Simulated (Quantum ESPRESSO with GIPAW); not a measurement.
# Working through the 17O shielding tensor of BaThO3

A GIPAW calculation (PBEsol, plane-wave PAW, Quantum ESPRESSO with GIPAW in a patched development version; no macroscopic shape term) gives this shielding tensor, in ppm and Cartesian axes, for one O site of BaThO3 (atom 3; bound to Th2Ba4; site symmetry 4/mmm):

```
   -516.97        0.00        0.00
      0.00       82.92        0.00
      0.00        0.00     -516.97
```

The cell is the Pm-3m form of a database entry, atoms relaxed, static and at 0 K, with no spin-orbit coupling beside its heavy atoms.

**Task.** Find the isotropic shielding, the principal values, span and skew, and the reduced anisotropy and asymmetry.

1. The isotropic value is a third of the trace: (-516.97 + 82.92 − 516.97) / 3 = -317.0 ppm.

2. Line positions depend to first order on the symmetric part alone, (σ + σᵀ)/2, which here differs from the tensor by rounding at most. Less the isotropic value it is

```
   -199.96        0.00        0.00
      0.00      399.93        0.00
      0.00        0.00     -199.96
```

3. For this traceless matrix D, let p = tr(D²)/6 = 39985 and q = det(D)/2 = 7995601. With φ = arccos(q / p^(3/2)) / 3 = 0.00°, the eigenvalues are 2√p cos(φ + 120°·m): 399.9, -200.0 and -200.0. So σ11 = -517.0, σ22 = -517.0 and σ33 = 82.9 ppm.

4. Span Ω = σ33 − σ11 = 599.9 ppm. Skew κ = 3(σ_iso − σ22)/Ω = 1.00.

5. In the Haeberlen order, zz is the value farthest from σ_iso (82.9), yy the nearest (-517.0). The reduced anisotropy is σ_zz − σ_iso = 399.9 ppm and η = (σ_yy − σ_xx)/(σ_zz − σ_iso) = 0.00. η = 0 and κ = ±1 follow from the axis through the site.

6. From the shielding alone, a static powder pattern of a rigid site is 599.9 ppm wide, with its peak 599.9 ppm from the most shielded edge; the quadrupolar coupling of this nucleus reshapes it and can swamp it.

Measured cost of this study's runs, whether or not they are used above (PBEsol, BaThO3, 5 atoms, k-mesh 5×5×5, cutoff 115 Ry), all on 4 MPI ranks of Arm Neoverse V2, shared host:

| program | run | wall time |
| --- | --- | --- |
| Quantum ESPRESSO's pw.x | SCF | 2.7 min |
| Quantum ESPRESSO's gipaw.x | NMR shieldings | 5.9 min |

Each time is that of one step. Some steps read the files of earlier runs, which need not all be listed here.

[Banner, clock, file and message-heading lines were taken out of the pw.x and gipaw.x logs.]

[Logs are printed without paths, hosts, clocks, repeated set-up lines and the standing remarks that a program may print on its own settings, such as how far it seeks lower states.]

[Hosts, paths, dates, database ids (printed as entryN), source tags and the programs' standing remarks are cut or masked in the printed files.]

[This study's Quantum ESPRESSO runs used a patched development version (8.0dev).]
